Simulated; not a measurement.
## SnS2 (P-3m1): spin-orbit coupling beyond the local functionals

Wanted: gaps of SnS2 (P-3m1) with and without spin-orbit coupling, with cost.

Main program and level: unnamed code; density functionals with and without spin-orbit coupling, plane waves, PAW.

## Step 1: The structure

Symmetry: P-3m1, No. 164, trigonal system. The conventional cell has a = 3.646 Å, b = 3.646 Å, c = 5.893 Å, α = 90.00°, β = 90.00°, γ = 120.00°. Nearest to Sn lie 6 S at 2.58 Å. S has 3 Sn at 2.58 Å nearest. Farther neighbours and most contacts between anions are not listed.

Geometry: measured lattice cell, ions relaxed with PBE; the structure entry is the Materials Project's. The runs that relaxed it are not among those shown. The default PAW set here is soft_2. Its files were made with PBE.

## Step 2: HSE06, 6×6×2 mesh

This step: DFT, HSE06, plane waves, PAW.

Contents of input.yaml:

```yaml
crystal:
  lattice:
    - [3.6456, 0.0, 0.0]
    - [-1.8228, 3.157182, 0.0]
    - [0.0, 0.0, 5.8934]
  atoms:
    - { symbol: Sn, position: [0.0, 0.0, 0.0] }
    - { symbol: S, position: [0.3333333333, 0.6666666667, 0.252241485] }
    - { symbol: S, position: [0.6666666667, 0.3333333333, 0.747758515] }
kpoints:
  mp_grid: { grid: [6, 6, 2] }
  band_path:
    path:
      - [0.0, 0.0, 0.0]
      - [0.50000001, -2.0e-08, 0.0]
      - [0.33333334, 0.33333331, 0.0]
      - [0.0, 0.0, 0.5]
      - [0.50000001, -2.0e-08, 0.5]
      - [0.33333334, 0.33333331, 0.5]
      - [0.066666668, 0.066666662, 0.0]
      - [0.50000001, -2.0e-08, 0.35]
      - [0.0, 0.4166666667, 0.25]
    npoints: 1
hamiltonian:
  xc: hse06
scf:
  occupations: { method: fixed }
  n_extra_bands: 5
output:
  eigenvalues: true
```

Run with:

```console
$ dft run input.yaml --threads 3 --pin off --max-ram 92160MiB --backend cuda --events-out ev --progress --plain --runs-dir out --devices 1 --max-vram 13GiB
```

Numbers of over 12 decimals in the logs are rounded to 6 here.

The program printed:

```text
scf.n_extra_bands = 5 over 13 filled bands (N_el = 26.0): the run solves 18 bands
GPUs: using 1 of 1 available (devices: 1).
Engine: dft, x86_64-unknown-linux-gnu
Pseudopotentials: kind: paw
Pseudopotential: Sn, paw, valence charge 14, recommended cutoff 420 eV (normal), Sn.paw
Pseudopotential: S, paw, valence charge 6, recommended cutoff 420 eV (normal), S.paw
Functional definition: HSE06
  parameter a = 0.25
  parameter omega = 0.11/bohr
  exchange = pbe_x - a*pbe_x_sr(omega) + a*exact_x_sr(omega)
  correlation = pbe_c
davidson cushion auto → on  (no smearing: the cushion is to keep the highest requested band from converging to the state above it; pin scf.eigensolver.cushion to override)
device memory: the entry about to start is reckoned to put 0.6 GiB on a device that reports 38.4 GiB free (of which the cap on the GPU budget leaves the run 13.0 GiB)
GPU FFT provider: cuFFT
GPU libraries: cuBLAS 13.8.2, cuFFT 12.4.0, cuSOLVER 12.3.4
Crystal: 3 atoms, lattice volume = 67.832 Å³
Basis set: ecut = 420 eV, 1315 PW (Γ)
Bands: 18, of which v1, the nominal top of the filled ones, is band 13 counted from 1 (12 counted from 0)
Symmetry: 12 space group operations
Space group: P-3m1 (ITA 164), of the structure as read, at distance tolerance 4.1e-5 Å
k-points: 14 of 72
Non-local potential: Sn, projectors of the file, l = 0: 2, l = 1: 2, l = 2: 2, l = 3: 2
Non-local potential: S, projectors of the file, l = 0: 2, l = 1: 2, l = 2: 2
PAW form: soft (Blöchl's): semilocal exchange-correlation on the pseudo side does not see the compensation charge
PAW frozen core: Sn, regenerated for the run's functional, and the local potential with it (the file was generated under x = pbe(κ = 0.804, μ = 0.219515), c = pbe(β = 0.066725))
PAW frozen core: S, regenerated for the run's functional, and the local potential with it (the file was generated under x = pbe(κ = 0.804, μ = 0.219515), c = pbe(β = 0.066725))
PAW one-centre angular grid: Sn, 590 points (default); XC on 64 Gauss nodes
PAW one-centre angular grid: S, 110 points (default); XC on 64 Gauss nodes
Initial density: superposition of atomic densities (neutral atoms: chi_scale 0, normalization atom), corrected by the library's trained network
Initial wavefunctions: pseudopotential atomic-orbital guess
GPU buffer pool allocated for 25000 grid points (all kernels)
GPU transforms: local potential and band sums: pruned to the plane-wave sphere, on 25×25×40
Functional: x = pbe(κ = 0.804, μ = 0.219515), c = pbe(β = 0.066725), warm-up for x = pbe(κ = 0.804, μ = 0.219515) + 0.25 (exact − pbe) at short range (hse, ω = 0.207870 Å⁻¹), c = pbe(β = 0.066725); HSE06 as pw.x's `hse` composes it (authors' and Libxc's form: `xc: wpbeh`)
[...]
GPU libraries: cuBLAS 13.8.2, cuFFT 12.4.0, cuSOLVER 12.3.4
GPU buffer pool allocated for 25000 grid points (all kernels)
GPU transforms: local potential and band sums: pruned to the plane-wave sphere, on 25×25×40
Exchange kernel: α = 0.2500, screened, ω = 0.2079 Å⁻¹, Wigner–Seitz truncation, v(0) = 1020.6046 eV·Å³, q-mesh 6×6×2, nearest image of the exchange supercell L = 11.79 Å, pair-density grid 15×15×25, without the augmentation charges, whose exchange is taken in its separable form by FFT convolution over the k-point mesh (sized by the pseudopotential files, 24×24×40 at the most), smooth part of the exact exchange by density-matrix convolution in up to 1.99 GiB of GPU memory as planned if the GPU has room (build and FFT work areas not counted)
Frozen-core exchange: fock
SCF iter   1: F=—  HF=-7834.642416 eV  |F-HF|=—  |Δ(HF+E_count)|=         —  Δρ=1.88e-5  dr2=2.23e-7  ethr=7.66e-7  ⟨swp⟩=3.3  Hψ=601  notcnv=0
preconditioner: auto → none  [insulator: Δε(μ)=2.343 eV  Ē_g=18.645 eV  n_scr=22 (ndim 8)  ℏωp=23.0 eV  f_vac=0.023]
SCF iter   2: F=-7834.642417 eV  HF=-7834.642417 eV  |F-HF|=7.53e-9  |Δ(HF+E_count)|=   3.34e-7  Δρ=1.17e-5  dr2=6.98e-8  ethr=7.42e-10  ⟨swp⟩=5.4  Hψ=1077  notcnv=0  defer=2
SCF 3 converged in 2 iterations: F = -7834.642417 eV  dr2 = 6.98e-8
hybrid outer 2: dexx = +2.090e-7 eV, tail = 1.50e-7 eV, Δε = 3.70e-3 eV (about 4.60e-4 eV left of the loop's levels)
device memory: the entry about to start is reckoned to put 0.4 GiB on a device that reports 37.9 GiB free (of which the cap on the GPU budget leaves the run 13.0 GiB)
NSCF: frozen V_eff on 9 k-points, pencils in batches of 32, up to order 80
hybrid SCF converged: 2 outer / 9 inner (+3 warm-up), last move |dexx| = 2.09e-7 eV, tail = 1.50e-7 eV
Stability not checked: this state was not tested for a lower state beside it, because the functional holds exact exchange (a hybrid, or Hartree-Fock), whose exchange loop this test does not read (fock_operator; see scf.lower_state_search)
Free energy (F): -7834.642417 eV
Frozen-core exchange: fock
Harris-Foulkes:  -7834.642417 eV  (|F-HF|=7.53e-9)
Internal energy: -7834.642417 eV  (E = F + TS)
E sigma→0 (E₀):  -7834.642417 eV
Fermi energy:    5.879629 eV
--- Per-component energies (eV) ---
  E_band       = -160.951466
  E_kinetic    = 399.249652
  E_local      = -1571.316922  (includes V_loc(G=0)·N_el)
  E_nonlocal   = 26.015191
  E_hartree    = 836.187472
  E_xc         = -454.534382
  E_vxc        = -215.406156  (∫ρ·V_xc dr)
  E_exx        = -59.102655  (= α·E_x^exact, valence–valence)
  E_paw        = -5410.601618  (= ΣΔE_a)
  E_vpaw       = -353.665856  (= ΣTr[D̂ρ^β])
  E_aug_tail   = 0.000002  (compensation charges beyond the density's cutoff)
  E_ewald      = -1600.611332
  E_core_change = 0.072176  (= ΣΔE_core)
  E_smearing   = -0.000000  (= −TS)
  E_closure    = -0.000000  (closes the sum)
  Σ components = -7834.642417   (vs F -7834.642417, Δ=-9.09e-13)
--- Band table (eV; the first three rows and the last of 14) ---
  k-point 0: bands = [... 9 lower, 5.3007, 5.6081, 5.6081, 5.8796, 8.7854, 10.5701, 12.4908, 12.4908, ... 1 higher]
  k-point 1: bands = [... 9 lower, 5.1967, 5.1967, 5.7628, 5.7628, 10.0360, 10.6462, 12.1992, 12.1992, ... 1 higher]
  k-point 2: bands = [... 9 lower, 4.4788, 4.4988, 5.8532, 5.8555, 9.7687, 11.4227, 12.4943, 12.9936, ... 1 higher]
  k-point 13: bands = [... 9 lower, 1.5126, 2.0613, 5.5410, 5.5410, 9.9374, 12.2486, 12.2486, 14.1699, ... 1 higher]
```

Run time: 15 s. Hardware: 1 × NVIDIA H100 80GB HBM3 (shared by 6 runs) with 3 threads of AMD EPYC 7R13 (Zen 3), shared host; peak memory 1.1 GiB.

Reading the cycles: dr2 is the Hartree energy of the density residual (eV), the measure of convergence; HF is the Harris–Foulkes estimate of the energy, which meets the free energy F at convergence.

Numbers from this step:

- gap: 2.245 eV
- valence top at: k = (0.067, 0.067, 0.000)
- conduction bottom at: k = (0.500, 0.000, 0.350)
- least direct gap: 2.728 eV
- exact-exchange fraction: 0.25

The gap is indirect, with the least direct gap 0.48 eV higher.

## Step 3: HSE06+SOC, 6×6×2 mesh

The many-body steps leave out spin-orbit coupling, so its effect is taken from a two-component run, with twice the bands.

This step: DFT, HSE06 with spin-orbit coupling, plane waves, PAW.

input.yaml: that of step 2 with these lines changed.

```diff
@@ -27,4 +27,11 @@
   occupations: { method: fixed }
-  n_extra_bands: 5
+  n_extra_bands: 10
+magnetization:
+  noncollinear: true
+  spin_orbit: true
 output:
   eigenvalues: true
+  write_density: true
+  write_potential: true
+  elf: true
+  volumetric_format: npy
```

The program printed:

```text
[...]
GPUs: using 1 of 1 available (devices: 1).
[...]
non-collinear run that drives no moment, with spin-orbit: no starting moment large enough to seed its density (crystal.atoms[].spin), no starting occupations that ask for one, no magnetisation constraint and no magnetic field, so the semilocal B_xc is pinned to zero
[...]
GPU FFT provider: cuFFT
GPU libraries: cuBLAS 13.8.2, cuFFT 12.4.0, cuSOLVER 12.3.4
Crystal: 3 atoms, lattice volume = 67.832 Å³
Basis set: ecut = 420 eV, 1315 PW (Γ)
Bands: 36, of which v1, the nominal top of the filled ones, is band 26 counted from 1 (25 counted from 0)
Symmetry: 12 space group operations + 12 with time reversal
[...]
k-points: 14 of 72
Projection manifold: j_resolved (fully-relativistic pseudo-atomic orbitals)
[...]
GPU buffer pool allocated for 25000 grid points (all kernels)
[...]
SCF iter   1: F=—  HF=-7831.745762 eV  |F-HF|=—  |Δ(HF+E_count)|=         —  Δρ=3.52e-2  dr2=8.55e-1  dr2_m=0.00e0 (ungated)  ethr=1.00e-1  |M|=0.00e0 ∫|m|=0.00e0 μB  |m|>n=0.0e0 m-floor=0.0e0 τ_xc=0.0e0  β_m=0.30  ⟨swp⟩=5.6  Hψ=1968  notcnv=0
[...]
SCF iter   5: F=-7831.560283 eV  HF=-7831.560362 eV  |F-HF|=7.91e-5  |Δ(HF+E_count)|=   2.82e-4  Δρ=3.28e-4  dr2=1.22e-4  dr2_m=0.00e0 (ungated)  ethr=4.33e-7  |M|=0.00e0 ∫|m|=0.00e0 μB  |m|>n=0.0e0 m-floor=0.0e0 τ_xc=0.0e0  ⟨swp⟩=4.8  Hψ=2904  notcnv=0  defer=3
SCF 1 stopped early in 5 iterations: F = -7831.560283 eV  dr2 = 1.22e-4
[...]
GPU FFT provider: cuFFT
GPU libraries: cuBLAS 13.8.2, cuFFT 12.4.0, cuSOLVER 12.3.4
Projection manifold: j_resolved (fully-relativistic pseudo-atomic orbitals)
[...]
GPU buffer pool allocated for 25000 grid points (all kernels)
[...]
Frozen-core exchange: fock
SCF iter   1: F=—  HF=-7832.521906 eV  |F-HF|=—  |Δ(HF+E_count)|=         —  Δρ=5.96e-3  dr2=1.78e-2  dr2_m=0.00e0 (ungated)  ethr=4.71e-6  |M|=0.00e0 ∫|m|=0.00e0 μB  |m|>n=0.0e0 m-floor=0.0e0 τ_xc=0.0e0  β_m=0.30  ⟨swp⟩=7.0  Hψ=2598  notcnv=0
[...]
SCF iter   5: F=-7832.525865 eV  HF=-7832.525868 eV  |F-HF|=3.14e-6  |Δ(HF+E_count)|=   1.65e-4  Δρ=1.15e-4  dr2=6.82e-6  dr2_m=0.00e0 (ungated)  ethr=9.93e-8  |M|=0.00e0 ∫|m|=0.00e0 μB  |m|>n=0.0e0 m-floor=0.0e0 τ_xc=0.0e0  ⟨swp⟩=4.1  Hψ=1676  notcnv=0
SCF 2 stopped early in 5 iterations: F = -7832.525865 eV  dr2 = 6.82e-6
hybrid outer 1: dexx = +1.034e-2 eV, tail = 5.39e-5 eV
GPU FFT provider: cuFFT
GPU libraries: cuBLAS 13.8.2, cuFFT 12.4.0, cuSOLVER 12.3.4
Projection manifold: j_resolved (fully-relativistic pseudo-atomic orbitals)
GPU buffer pool allocated for 25000 grid points (all kernels)
[...]
Frozen-core exchange: fock
SCF iter   1: F=—  HF=-7832.525701 eV  |F-HF|=—  |Δ(HF+E_count)|=         —  Δρ=3.72e-5  dr2=6.86e-7  dr2_m=0.00e0 (ungated)  ethr=1.04e-6  |M|=0.00e0 ∫|m|=0.00e0 μB  |m|>n=0.0e0 m-floor=0.0e0 τ_xc=0.0e0  β_m=0.30  ⟨swp⟩=2.9  Hψ=1152  notcnv=0
[...]
SCF iter   3: F=-7832.525701 eV  HF=-7832.525701 eV  |F-HF|=5.26e-9  |Δ(HF+E_count)|=   2.84e-8  Δρ=4.32e-6  dr2=5.69e-8  dr2_m=0.00e0 (ungated)  ethr=3.49e-11  |M|=0.00e0 ∫|m|=0.00e0 μB  |m|>n=0.0e0 m-floor=0.0e0 τ_xc=0.0e0  ⟨swp⟩=3.1  Hψ=2376  notcnv=0
SCF 3 converged in 3 iterations: F = -7832.525701 eV  dr2 = 5.69e-8
[...]
NSCF: frozen V_eff on 9 k-points
[...]
Magnetization: |M| = 0.0000 μB,  M = (+0.0000, +0.0000, +0.0000) μB
Absolute magnetization: 0.0000 μB (∫|m|)
  site 0: m = (+0.0000, +0.0000, +0.0000) μB, |m| = 0.0000 μB  (R = 1.06 Å)
  site 1: m = (+0.0000, +0.0000, +0.0000) μB, |m| = 0.0000 μB  (R = 1.06 Å)
  site 2: m = (+0.0000, +0.0000, +0.0000) μB, |m| = 0.0000 μB  (R = 1.06 Å)
Free energy (F): -7832.525702 eV
Frozen-core exchange: fock
[...]
Internal energy: -7832.525702 eV  (E = F + TS)
E sigma→0 (E₀):  -7832.525702 eV
Fermi energy:    5.889241 eV
[...]
--- Band table (eV; the first three rows and the last of 14) ---
  k-point 0: bands = [... 22 lower, 5.6362, 5.6362, 5.8892, 5.8892, 8.7880, 8.7880, 10.5374, 10.5374, ... 6 higher]
  k-point 1: bands = [... 22 lower, 5.7351, 5.7351, 5.7914, 5.7914, 10.0394, 10.0394, 10.6012, 10.6012, ... 6 higher]
  k-point 2: bands = [... 22 lower, 5.8236, 5.8236, 5.8855, 5.8855, 9.7697, 9.7697, 11.3784, 11.3784, ... 6 higher]
  k-point 13: bands = [... 22 lower, 5.5306, 5.5306, 5.5503, 5.5503, 9.9396, 9.9396, 12.1330, 12.1330, ... 6 higher]
```

Elapsed: 39 s, on 1 × NVIDIA H100 80GB HBM3 (shared by 6 runs) with 3 threads; peak memory 1.4 GiB; 79 s of CPU time.

Numbers from this step:

```
gap                     : 2.243 eV
valence top at          : k = (0.067, 0.067, 0.000)
conduction bottom at    : k = (0.500, 0.000, 0.350)
least direct gap        : 2.729 eV
exact-exchange fraction : 0.25
```

The gap is that of HSE06.

## Step 4: Together

Times are wall times on 1 × NVIDIA H100 80GB HBM3 (shared by 6 runs) with 3 threads of AMD EPYC 7R13 (Zen 3), shared host, good to a factor of about two.

| level | gap (eV) | with coupling (eV) | change (eV) | time | with coupling |
| --- | --- | --- | --- | --- | --- |
| HSE06 | 2.24 | 2.24 | −0.002 | 15 s | 39 s |

## Step 5: Summary of results

| Property | Result |
| --- | --- |
| HSE06 | 2.24 eV |
| HSE06+SOC | 2.24 eV |

**Reading.** Spin-orbit coupling changes the gap by −0.002 eV and the least direct gap by +0.001 eV.

[Paths, hosts, dates, memory and timing lines, banners, echoed tables and standing remarks are left out of the program output.]

[Logs are printed without paths, hosts, clocks, repeated set-up lines and the standing remarks that a program may print on its own settings, such as how far it seeks lower states.]

[Runs of the session that timed out or met a known fault of the program may be left out.]

[Cells called generated may have been cut or substituted from an entry of the Crystallography Open Database or the Materials Project.]

[Hosts, paths, dates, database ids (printed as entryN), source tags and the programs' standing remarks are cut or masked in the printed files.]
